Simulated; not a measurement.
# Band extrema and thermoelectric coefficients of MoS2, part 2 of 3

Aim: where do the bands of MoS2 have their extrema, how heavy are electrons and holes, and what Seebeck coefficient follows?

DFT PBEsol, scalar-relativistic, plane waves, PAW; PAW set soft_1.

So far, gap on the ground-state mesh (eV): step 2 (a first look on a coarse mesh) 0.843.

The database entry behind the starting cell differs from later determinations by our own check (about 0.3 % long), so it need not match the best structure at ambient conditions.

### 3. Relaxation

Band edges move by tens of meV for each per cent of volume, so cell and ions are relaxed before anything is read from the bands.

input.yaml reads:

```yaml
crystal:
  lattice:
    - [3.169, 0.0, 0.0]
    - [-1.5845, 2.7444345046, 0.0]
    - [0.0, 0.0, 12.324]
  atoms:
    - { symbol: Mo, position: [0.3333333333, 0.6666666667, 0.25] }
    - { symbol: Mo, position: [0.6666666667, 0.3333333333, 0.75] }
    - { symbol: S, position: [0.3333333333, 0.6666666667, 0.623] }
    - { symbol: S, position: [0.6666666667, 0.3333333333, 0.123] }
    - { symbol: S, position: [0.3333333333, 0.6666666667, 0.877] }
    - { symbol: S, position: [0.6666666667, 0.3333333333, 0.377] }
kpoints:
  mp_grid: { grid: [9, 9, 2] }
hamiltonian:
  xc: pbesol
  pseudopotentials: { kind: paw, paw: { folder: soft_1 }, xc_functional: pbe }
scf:
  occupations: { method: gaussian, width: 0.02 }
output:
  forces: true
  stress: true
  eigenvalues: true
  write_density: true
  write_potential: true
  elf: true
  volumetric_format: npy
relax:
  adjacent_minimum: "off"
  f_tol: 0.005
  max_steps: 80
  cell: { stress_tol: 0.05 }
```

Run with:

```console
dft run input.yaml --threads 4 --pin off --max-ram 16384MiB --backend cpu --events-out ev --progress --plain --runs-dir out
```

Numbers of over 12 decimals in the logs are rounded to 6 here.

Log:

```text
[...]
Crystal: 6 atoms, lattice volume = 107.183 Å³
Basis set: ecut = 420 eV, 2081 PW (Γ), exchange–correlation on 48×48×180 points (8 copies of the dense FFT grid, shifted against one another)
Bands: 32, of which v1, the nominal top of the filled ones, is band 26 counted from 1 (25 counted from 0)
Symmetry: 24 space group operations
[...]
k-points: 24 of 162
[...]
SCF iter   1: F=—  HF=-13342.005364 eV  |F-HF|=—  |Δ(HF+E_count)|=         —  Δρ=6.06e-2  dr2=4.93e0  ethr=3.10e-3  ⟨swp⟩=8.8  Hψ=4027  notcnv=0
[...]
SCF iter   8: F=-13340.378209 eV  HF=-13340.378209 eV  |F-HF|=1.65e-8  |Δ(HF+E_count)|=   1.49e-6  Δρ=3.78e-6  dr2=1.59e-8  ethr=1.92e-10  ⟨swp⟩=17.6  Hψ=6615  notcnv=0
SCF 1 converged in 8 iterations: F = -13340.378209 eV  dr2 = 1.59e-8
[...]
relax step   1: F+E_penalty+E_count = -13340.37820918 eV  Δ(F+E_penalty+E_count) = +0.000e0 eV  max|allowed force component| = 3.116e-1 eV/Å  Δτ_max = 0.0000 Å  P = -2.952 GPa  Ω = 107.183 Å³  (8 SCF iters, dr2 threshold 1.00e-7 eV, accepted)
Crystal: 6 atoms, lattice volume = 105.439 Å³
Basis set: ecut = 420 eV, 2033 PW (Γ), exchange–correlation on 48×48×180 points (8 copies of the dense FFT grid, shifted against one another)
[...]
iter 1 solved again at ethr=9.60e-5 eV; its pass at ethr=3.10e-3 eV (dr2=4.99e-2 eV) is discarded
[...]
SCF iter   6: F=-13340.393604 eV  HF=-13340.393604 eV  |F-HF|=4.46e-8  |Δ(HF+E_count)|=   1.35e-7  Δρ=1.16e-5  dr2=1.71e-7  ethr=1.15e-9  ⟨swp⟩=13.6  Hψ=6597  notcnv=0
SCF 2 converged in 6 iterations: F = -13340.393604 eV  dr2 = 1.71e-7
relax step   2: F+E_penalty+E_count = -13340.39360403 eV  Δ(F+E_penalty+E_count) = -1.539e-2 eV  max|allowed force component| = 1.591e-2 eV/Å  Δτ_max = 0.0226 Å  P = +1.467 GPa  Ω = 105.439 Å³  energy of the carried Pulay correction = +3.250e-4 eV  (6 SCF iters, dr2 threshold 6.00e-7 eV, accepted)
Crystal: 6 atoms, lattice volume = 107.252 Å³
Basis set: ecut = 420 eV, 2057 PW (Γ), exchange–correlation on 48×48×180 points (8 copies of the dense FFT grid, shifted against one another)
[...]
SCF iter   6: F=-13340.404769 eV  HF=-13340.404769 eV  |F-HF|=1.74e-7  |Δ(HF+E_count)|=   9.18e-7  Δρ=1.45e-5  dr2=4.73e-7  ethr=1.15e-9  ⟨swp⟩=11.3  Hψ=6673  notcnv=0
SCF 3 converged in 6 iterations: F = -13340.404769 eV  dr2 = 4.73e-7
relax step   3: F+E_penalty+E_count = -13340.40476901 eV  Δ(F+E_penalty+E_count) = -1.116e-2 eV  max|allowed force component| = 1.466e-3 eV/Å  Δτ_max = 0.0111 Å  P = +0.001 GPa  Ω = 107.252 Å³  energy of the carried Pulay correction = -1.270e-5 eV  (6 SCF iters, dr2 threshold 6.00e-7 eV, accepted)
[...]
relax step   4: F+E_penalty+E_count = -13340.40480185 eV  Δ(F+E_penalty+E_count) = -3.284e-5 eV  max|allowed force component| = 2.866e-3 eV/Å  Δτ_max = 0.0026 Å  P = +0.024 GPa  Ω = 107.406 Å³  energy of the carried Pulay correction = -4.108e-5 eV  (6 SCF iters, dr2 threshold 1.60e-8 eV, accepted)
[...]
relax step   5: F+E_penalty+E_count = -13340.40479265 eV  Δ(F+E_penalty+E_count) = +9.203e-6 eV  max|allowed force component| = 5.285e-3 eV/Å  Δτ_max = 0.0010 Å  P = -0.025 GPa  Ω = 107.504 Å³  energy of the carried Pulay correction = -5.930e-5 eV  (5 SCF iters, dr2 threshold 7.20e-9 eV, accepted)
[...]
relax step   6: F+E_penalty+E_count = -13340.40479133 eV  Δ(F+E_penalty+E_count) = +1.321e-6 eV  max|allowed force component| = 4.305e-5 eV/Å  Δτ_max = 0.0006 Å  P = +0.000 GPa  Ω = 107.531 Å³  energy of the carried Pulay correction = -6.421e-5 eV  (5 SCF iters, dr2 threshold 1.75e-9 eV, accepted)
[...]
SCF iter   1: F=—  HF=-13340.404868 eV  |F-HF|=—  |Δ(HF+E_count)|=         —  Δρ=5.92e-5  dr2=1.68e-7  ethr=7.64e-7  ⟨swp⟩=3.9  Hψ=6330  notcnv=0
eigensolver tolerance schedule: the retry pair's looser diagonalisation over-reported the residual by 2366.15 of it (diagonalisation noise at 1.40 of the residual, at the tolerance the schedule requests for it); recorded, not acted on — ethr = c·dr2/N_el stays at c = 1.0e-1
[...]
SCF iter   2: F=—  HF=-13340.404875 eV  |F-HF|=—  |Δ(HF+E_count)|=   6.82e-6  Δρ=3.01e-5  dr2=4.38e-8  ethr=3.23e-10  ⟨swp⟩=3.5  Hψ=1700  notcnv=0
[...]
SCF iter   6: F=-13340.404880 eV  HF=-13340.404880 eV  |F-HF|=5.46e-12  |Δ(HF+E_count)|=  3.46e-11  Δρ=9.46e-8  dr2=1.98e-11  ethr=1.00e-12  ⟨swp⟩=6.6  Hψ=3565  notcnv=0
SCF 7 converged in 6 iterations: F = -13340.404880 eV  dr2 = 1.98e-11
relax step   7: F+E_penalty+E_count = -13340.40488018 eV  Δ(F+E_penalty+E_count) = -8.885e-5 eV  max|allowed force component| = 2.814e-6 eV/Å  Δτ_max = 0.0000 Å  P = +0.001 GPa  Ω = 107.531 Å³  stress off target by 5.44e-3 GPa  SCF on the basis re-selected at this cell (its energy is not comparable with the rows above)  (6 SCF iters)
basis re-selected at this cell: Δ(F+E_penalty+E_count) = -8.885e-5 eV, ΔP = +0.001 GPa vs the last step (what re-selecting the basis moved, of the pressure what is left beyond the Pulay correction that the steps carried, after the strain that the cell walked since its last selection, with what the two solves' SCF thresholds leave and, on support functions, any second-order correction that the steps lacked; it is no m [...]
SCF converged after 6 iterations
Free energy (F): -13340.404880 eV
[...]
Internal energy: -13340.404880 eV  (E = F + TS)
E sigma→0 (E₀):  -13340.404880 eV
Fermi energy:    11.173387 eV
[...]
--- Stress (GPa, compression-positive) ---
       -0.001441       0.000000       0.000000
        0.000000      -0.001441       0.000000
        0.000000       0.000000       0.005437
  P = ⅓ Tr σ = 0.0009 GPa (0.009 kbar)
--- Band table (eV; the first three rows and the last of 24) ---
  k-point 0: bands = [... 22 lower, 8.6019, 9.3316, 9.5110, 10.6435, 12.9221, 12.9221, 12.9418, 12.9418, ... 2 higher]
  k-point 1: bands = [... 22 lower, 8.5860, 8.5860, 10.3508, 10.3508, 12.9277, 12.9277, 12.9277, 12.9277, ... 2 higher]
  k-point 2: bands = [... 22 lower, 8.7120, 9.5255, 9.6011, 10.3307, 12.6723, 12.7099, 12.8023, 12.9148, ... 2 higher]
  k-point 23: bands = [... 22 lower, 7.8432, 7.8432, 10.0317, 10.0317, 11.8515, 11.8515, 13.0272, 13.0272, ... 2 higher]
--- Relaxed structure (6 steps of the walk, 6 accepted, 1 SCFs on fresh bases) ---
  F+E_penalty+E_count = -13340.40488018 eV   max|allowed force component| = 2.814e-6 eV/Å   (the final SCF, on the basis selected at the relaxed cell)
  cell:  # Å, volume = 107.5311 Å³
    - [3.141500, 0.0, 0]
    - [-1.570750, 2.720619, 0]
    - [0, 0, 12.581405]
  atoms:
    - { symbol: Mo, position: [0.333333, 0.666667, 0.25] }
    - { symbol: Mo, position: [0.666667, 0.333333, 0.75] }
    - { symbol: S, position: [0.333333, 0.666667, 0.626079] }
    - { symbol: S, position: [0.666667, 0.333333, 0.126079] }
    - { symbol: S, position: [0.333333, 0.666667, 0.873921] }
    - { symbol: S, position: [0.666667, 0.333333, 0.373921] }
```

Elapsed: 9.9 s, on 4 threads of Arm Neoverse V1, shared host; peak memory 0.45 GiB; 36 s of CPU time.

The steps of the relaxation:

| step | energy less that of the first step (eV) | largest force component (eV/Å) | pressure (GPa) | volume (Å³) |
| --- | --- | --- | --- | --- |
| 1 | 0.0000 | 0.3116 | -2.95 | 107.18 |
| 2 | -0.0154 | 0.0159 | 1.47 | 105.44 |
| 3 | -0.0266 | 0.0015 | 0.00 | 107.25 |
| 4 | -0.0266 | 0.0029 | 0.02 | 107.41 |
| 5 | -0.0266 | 0.0053 | -0.02 | 107.50 |
| 6 | -0.0266 | 0.0000 | 0.00 | 107.53 |
| 7* | -0.0267 | 0.0000 | 0.00 | 107.53 |

Relaxation steps marked * repeat the geometry before them on a plane-wave basis chosen anew for their cell, so energy and pressure can jump there.

The run keeps the 24 symmetry operations that it works with, so distortions that break them were not tested.

| conventional cell, symmetrised | before | after | change |
| --- | --- | --- | --- |
| a (Å) | 3.169 | 3.142 | -0.9 % |
| b (Å) | 3.169 | 3.142 | -0.9 % |
| c (Å) | 12.324 | 12.581 | +2.1 % |
| volume (Å³/atom) | 17.86 | 17.92 | +0.3 % |

The atoms that moved most (Å, as changes of fractional coordinates times the final cell):

| atom | dx | dy | dz | length |
| --- | --- | --- | --- | --- |
| S4 | 0.000 | 0.000 | 0.039 | 0.039 |
| S3 | 0.000 | 0.000 | 0.039 | 0.039 |
| S6 | 0.000 | 0.000 | -0.039 | 0.039 |
| S5 | 0.000 | 0.000 | -0.039 | 0.039 |

Final coordinates:

```xyz
6
Lattice="3.1415 0.0000 0.0000 -1.5708 2.7206 0.0000 0.0000 0.0000 12.5814" Properties=species:S:1:pos:R:3 pbc="T T T"
Mo    0.0000    1.8137    3.1454
Mo    1.5708    0.9069    9.4361
S     0.0000    1.8137    7.8770
S     1.5708    0.9069    1.5862
S     0.0000    1.8137   10.9952
S     1.5708    0.9069    4.7045
```

This step gave:

```
free energy                         : -13340.4049 eV
pressure                            : 8.52e-4 GPa
energy per atom                     : -2223.4008 eV
volume per atom                     : 17.92 Å³/atom
CBM k                               : 0.1111, 0.2222, 0
gap on the ground-state mesh        : 1.061 eV
direct gap on the ground-state mesh : 1.740 eV
```

Electrostatic potential energy in the ac plane at fractional y = 0.333, with atoms of Mo and S within 0.2 Å of it. With pseudopotentials it is smooth inside the atoms' cores, unlike the true potential.

Values in eV, 24 rows by 16 columns, each cell a mean:
```
 15  15  15  15  15  15  15  15  15  15  15  15  15  15  15  15
 12  11  10  10  11  12  13  14  14  15  15  15  15  15  14  13
  8   5   3   2   4   7  10  12  13  13  14  14  13  13  12  11
  8   6   4   4   5   7   8   9   8   7   5   5   6   8   9   9
  7   9  10  10   9   7   3  -5 -16 -26 -29 -30 -27 -20  -9   1
  1   8  10  10   9   4  -9 -28 -41 -41 -41 -41 -41 -41 -35 -15
  3   8  10  11   9   5  -5 -21 -36 -40 -41 -41 -40 -38 -27  -9
  8   8   9   8   8   8   6   2  -4 -10 -15 -15 -12  -6   1   5
  8   5   2   1   3   6   9  10  11  11  11  11  11  11  11  10
 10   7   5   5   6   8  11  12  14  14  14  14  14  14  13  12
 14  13  13  12  13  13  14  15  15  15  15  15  15  15  15  14
 15  15  15  15  15  15  15  15  15  15  15  15  15  15  15  15
 15  15  15  15  15  15  15  14  13  13  12  12  12  13  14  14
 12  14  14  15  14  13  10   6  -3 -11 -15 -16 -13  -5   3   9
  8  12  13  13  12  10   3 -13 -30 -31 -25 -24 -30 -32 -19  -1
  8  10  11  11  11   9   4  -8 -25 -31 -30 -29 -32 -28 -14   1
  6   5   3   3   4   6   7   6   4  -1  -4  -5  -2   2   6   7
  1  -5  -9  -9  -7  -2   3   7   9  10  10  10  10  10   8   5
  3  -1  -5  -6  -3   1   5   7   8   9   9   9   9   9   8   6
  8   8   8   7   8   8   7   2  -6 -15 -19 -20 -17  -9   0   6
  8  11  12  12  12   9   3 -13 -30 -32 -25 -24 -30 -33 -20  -1
 10  13  14  14  13  11   6  -6 -22 -29 -28 -28 -30 -26 -11   3
 14  14  15  15  15  14  13  10   7   2  -1  -1   1   5   9  12
 15  15  15  15  15  15  15  15  15  14  14  14  14  15  15  15
```
Columns run along a (3.1 Å; values clipped at the 3rd and 97th percentile), rows up along c (12.6 Å). Atoms in or near the plane, at fractional coordinates: Mo at (0.67, 0.75), S at (0.67, 0.13), S at (0.67, 0.37).

ELF in the ac plane at fractional y = 0.333, with atoms of Mo and S within 0.2 Å of it. It is the smooth field of the valence electrons, not physical close to the nuclei.

Ten even steps from '_' (0.02) to '@' (0.93), each cell a mean:
```
..::------::..__________________
**########**==::..__________::==
##%%%%%%%%##**==--........::==**
**##########++==::::::::::::--++
--==++++==--::::==++****++==--::
::::::--::..--**####++++**##**==
::::----::::::==**##****####++--
==********++--::::--======--::--
####%%%%####**++--::......::==**
####%%%%%%##**==::..____....--++
==********++--..____________..::
____......__________......______
..________..::++**##%%%%%%##++--
**::____..==##@@@@@@@@@@@@@@@@%%
##==....--**%%%%##--....::**%%%%
**==....--**%%%%##==::..--**%%%%
--........::==****##****####**==
::::------::::::::::::::::::::..
::::::::::::::----==========--::
==::....::==**##%%##****##%%%%**
##==::..--**%%%%**::____..++%%%%
##--....::**%%@@%%**++==++%%@@%%
==..____..--**%%@@@@@@@@@@@@%%##
____________..::--++++++++==::..
```
Columns run along a (3.1 Å), rows up along c (12.6 Å). Atoms in or near the plane, at fractional coordinates: Mo at (0.67, 0.75), S at (0.67, 0.13), S at (0.67, 0.37).

Valence density in the ac plane at fractional y = 0.333, with atoms of Mo and S within 0.2 Å of it. It is the smooth field of the valence electrons, not physical close to the nuclei.

Ten steps, logarithmic in the rise over the least value, from '_' (0.0 e/Å³) to '@' (6.8 e/Å³), each cell a mean:
```
__........______________________
::--------::::....________....::
--==========----::::....::::::--
==============------------------
==----------==++**##%%%%##**++==
==--------==++##%%@@@@@@@@@@##**
==----------++**%%@@@@@@@@%%##++
================++********++====
==============----::::::::------
--========----::::..........::--
..::::::::::....____________....
________________________________
____________....::::----::::::..
::........::--==++++++++++++==--
--::::::::--==++**++====++**++++
==--::::----==++**++++++++**++++
==--------========++++++++++====
==++++++++====------------------
====++++======------====--------
==----------==++++++++++++++++==
==--::::----==++**++====++**++++
--::....::--==++++++++++++++++==
....______..::--====++++====--::
______________........::......__
```
Columns run along a (3.1 Å), rows up along c (12.6 Å). Atoms in or near the plane, at fractional coordinates: Mo at (0.67, 0.75), S at (0.67, 0.13), S at (0.67, 0.37).

### 4. Tight relaxation

The runs that follow take small differences, which need a base closer to rest than an ordinary relaxation gives.

input.yaml reads:

```yaml
crystal:
  lattice:
    - [3.1415003403, 0.0, 0.0]
    - [-1.5707501701, 2.7206191007, 0.0]
    - [0.0, 0.0, 12.5814054223]
  atoms:
    - { symbol: Mo, position: [0.3333333333, 0.6666666667, 0.25] }
    - { symbol: Mo, position: [0.6666666667, 0.3333333333, 0.75] }
    - { symbol: S, position: [0.3333333333, 0.6666666667, 0.6260787885] }
    - { symbol: S, position: [0.6666666667, 0.3333333333, 0.1260787885] }
    - { symbol: S, position: [0.3333333333, 0.6666666667, 0.8739212115] }
    - { symbol: S, position: [0.6666666667, 0.3333333333, 0.3739212115] }
kpoints:
  mp_grid: { grid: [9, 9, 2] }
hamiltonian:
  xc: pbesol
  pseudopotentials: { kind: paw, paw: { folder: soft_1 }, xc_functional: pbe }
scf:
  occupations: { method: fixed }
output:
  forces: true
  stress: true
  eigenvalues: true
relax:
  adjacent_minimum: "off"
  f_tol: 0.001
  max_steps: 60
  cell: { stress_tol: 0.01 }
```

Log:

```text
[...]
Crystal: 6 atoms, lattice volume = 107.531 Å³
Basis set: ecut = 420 eV, 2059 PW (Γ), exchange–correlation on 48×48×180 points (8 copies of the dense FFT grid, shifted against one another)
Bands: 32, of which v1, the nominal top of the filled ones, is band 26 counted from 1 (25 counted from 0)
Symmetry: 24 space group operations
[...]
k-points: 24 of 162
[...]
- [3.141500, -2.8867554752910934e-11, 0.0]
    - [-1.570750, 2.720619, 0.0]
    - [0.0, 0.0, 12.5814054223]
  atoms:
    - { symbol: Mo, position: [0.333333, 0.666667, 0.250000] }
    - { symbol: Mo, position: [0.666667, 0.333333, 0.750000] }
    - { symbol: S, position: [0.333333, 0.666667, 0.626079] }
    - { symbol: S, position: [0.666667, 0.333333, 0.126079] }
    - { symbol: S, position: [0.333333, 0.666667, 0.873921] }
    - { symbol: S, position: [0.666667, 0.333333, 0.373921] }
[key lines of the parts left out:]
SCF converged after 9 iterations
Free energy (F): -13340.404880 eV
Fermi energy:    10.643479 eV
P = ⅓ Tr σ = 0.0008 GPa (0.008 kbar)
```

Run time: 3.3 s. Hardware: 4 threads; peak memory 0.44 GiB; 12 s of CPU time.

Little changed from the start: no atom moved by 0.005 Å and no cell edge by 0.1 %.

Numbers from this step:

| Item | Value |
| --- | --- |
| pressure | 8.48e-4 GPa |

### 5. Bands over the whole zone

Transport needs the bands over the whole zone. They are solved at fixed density on 18×18×4 points, with empty bands.

input.yaml, the sections that differ from step 4:

```yaml
kpoints:
  mp_grid: { grid: [9, 9, 2] }
  band_path:
    path:
      - [[0.0, 0.0, 0.0], [0.5, 0.0, 0.0], [0.33333333, 0.33333333, 0.0], [0.0, 0.0, 0.0], [0.0, 0.0, 0.5], [0.5, 0.0, 0.5], [0.33333333, 0.33333333, 0.5], [0.0, 0.0, 0.5]]
      - [[0.5, 0.0, 0.5], [0.5, 0.0, 0.0]]
      - [[0.33333333, 0.33333333, 0.5], [0.33333333, 0.33333333, 0.0]]
    npoints: 8
scf:
  occupations: { method: gaussian, width: 0.01 }
  n_extra_bands: 12
output:
  eigenvalues: true
  boltztrap: { nscf_kmesh: [18, 18, 4] }
checkpoint:
  read: start.run
  write: ck
  compress: false
  write_wavefunctions: false
  write_every: 100000
# crystal, hamiltonian: as in step 4
# relax: removed
```

Log:

```text
Warning: checkpoint.read: basis.xc_grid differs: saved 2, current 1 (points along each axis for each point of the dense box; where the key is left out runs that use forces, runs that use the stress, dielectric runs by a finite field, finite-displacement phonons, runs of phonons.displacement_patterns under a GGA or a meta-GGA, phonons by method: dfpt, dielectric runs by the response, runs on support functions, runs on [...]
[...]
Crystal: 6 atoms, lattice volume = 107.531 Å³
Basis set: ecut = 420 eV, 2059 PW (Γ)
Bands: 38, of which v1, the nominal top of the filled ones, is band 26 counted from 1 (25 counted from 0)
Symmetry: 24 space group operations
[...]
k-points: 24 of 162
[...]
SCF iter   3: F=-13340.404920 eV  HF=-13340.404920 eV  |F-HF|=3.63e-9  |Δ(HF+E_count)|=   2.32e-9  Δρ=1.78e-6  dr2=4.56e-9  ethr=2.14e-11  ⟨swp⟩=1.0  Hψ=1972  notcnv=0
SCF 1 converged in 3 iterations: F = -13340.404920 eV  dr2 = 4.56e-9
[...]
NSCF: frozen V_eff on 75 k-points
[...]
SCF converged after 3 iterations
Free energy (F): -13340.404920 eV
[...]
Internal energy: -13340.404920 eV  (E = F + TS)
E sigma→0 (E₀):  -13340.404920 eV
Fermi energy:    11.173746 eV
[...]
--- Band table (eV; the first three rows and the last of 24) ---
  k-point 0: bands = [... 22 lower, 8.6019, 9.3316, 9.5111, 10.6435, 12.9221, 12.9221, 12.9418, 12.9418, ... 8 higher]
  k-point 1: bands = [... 22 lower, 8.5860, 8.5860, 10.3508, 10.3508, 12.9278, 12.9278, 12.9278, 12.9278, ... 8 higher]
  k-point 2: bands = [... 22 lower, 8.7120, 9.5255, 9.6011, 10.3307, 12.6723, 12.7099, 12.8023, 12.9148, ... 8 higher]
  k-point 23: bands = [... 22 lower, 7.8432, 7.8432, 10.0317, 10.0317, 11.8515, 11.8515, 13.0273, 13.0273, ... 8 higher]
```

It took 6.7 s on 4 threads; peak memory 0.47 GiB; 26 s of CPU time.

Electronic bands along the path, in eV, zero at the Fermi level of the run; v1 is the highest filled band, c1 the lowest empty one:

| point | v4 | v3 | v2 | v1 | c1 | c2 | c3 | c4 |
| --- | --- | --- | --- | --- | --- | --- | --- | --- |
| Γ | -2.57 | -1.84 | -1.66 | -0.53 | 1.75 | 1.75 | 1.77 | 1.77 |
| halfway | -2.75 | -2.09 | -1.98 | -1.85 | 0.77 | 1.26 | 1.42 | 1.58 |
| M | -2.09 | -1.94 | -1.85 | -1.77 | 1.26 | 1.29 | 1.65 | 1.90 |
| halfway | -3.22 | -2.85 | -1.52 | -1.37 | 1.09 | 1.20 | 1.96 | 2.05 |
| K | -3.21 | -3.21 | -1.21 | -1.06 | 0.68 | 0.68 | 1.44 | 2.36 |
| halfway | -2.25 | -2.00 | -1.94 | -1.94 | 0.45 | 1.19 | 1.35 | 1.41 |
| Γ | -2.57 | -1.84 | -1.66 | -0.53 | 1.75 | 1.75 | 1.77 | 1.77 |
| halfway | -2.58 | -2.41 | -1.21 | -0.60 | 1.75 | 1.75 | 1.76 | 1.76 |
| A | -2.59 | -2.59 | -0.82 | -0.82 | 1.75 | 1.75 | 1.75 | 1.75 |
| halfway | -2.51 | -2.51 | -1.86 | -1.86 | 1.11 | 1.11 | 1.33 | 1.33 |
| L | -2.02 | -2.02 | -1.80 | -1.80 | 1.27 | 1.27 | 1.78 | 1.78 |
| halfway | -3.06 | -3.06 | -1.44 | -1.44 | 1.15 | 1.15 | 1.99 | 1.99 |
| H | -3.33 | -3.33 | -1.14 | -1.14 | 0.68 | 0.68 | 1.85 | 1.85 |
| halfway | -2.17 | -2.17 | -1.93 | -1.93 | 0.79 | 0.79 | 1.44 | 1.44 |
| A | -2.59 | -2.59 | -0.82 | -0.82 | 1.75 | 1.75 | 1.75 | 1.75 |
| jump to L | -2.02 | -2.02 | -1.80 | -1.80 | 1.27 | 1.27 | 1.78 | 1.78 |
| halfway | -2.07 | -1.96 | -1.83 | -1.78 | 1.26 | 1.29 | 1.69 | 1.87 |
| M | -2.09 | -1.94 | -1.85 | -1.77 | 1.26 | 1.29 | 1.65 | 1.90 |
| jump to H | -3.33 | -3.33 | -1.14 | -1.14 | 0.68 | 0.68 | 1.85 | 1.85 |
| halfway | -3.26 | -3.26 | -1.19 | -1.09 | 0.68 | 0.68 | 1.56 | 2.19 |
| K | -3.21 | -3.21 | -1.21 | -1.06 | 0.68 | 0.68 | 1.44 | 2.36 |

On this path the gap is indirect, 0.98 eV, with the valence top at Γ and the conduction bottom between K and Γ. The least direct gap is 1.74 eV.

(Part 2 of 3 ends here.)

[Launcher and loader lines and one remark on files are left out of these logs.]

[Logs are printed without paths, hosts, clocks, repeated set-up lines and the standing remarks that a program may print on its own settings, such as how far it seeks lower states.]

[Hosts, paths, dates, database ids (printed as entryN), source tags and the programs' standing remarks are cut or masked in the printed files.]
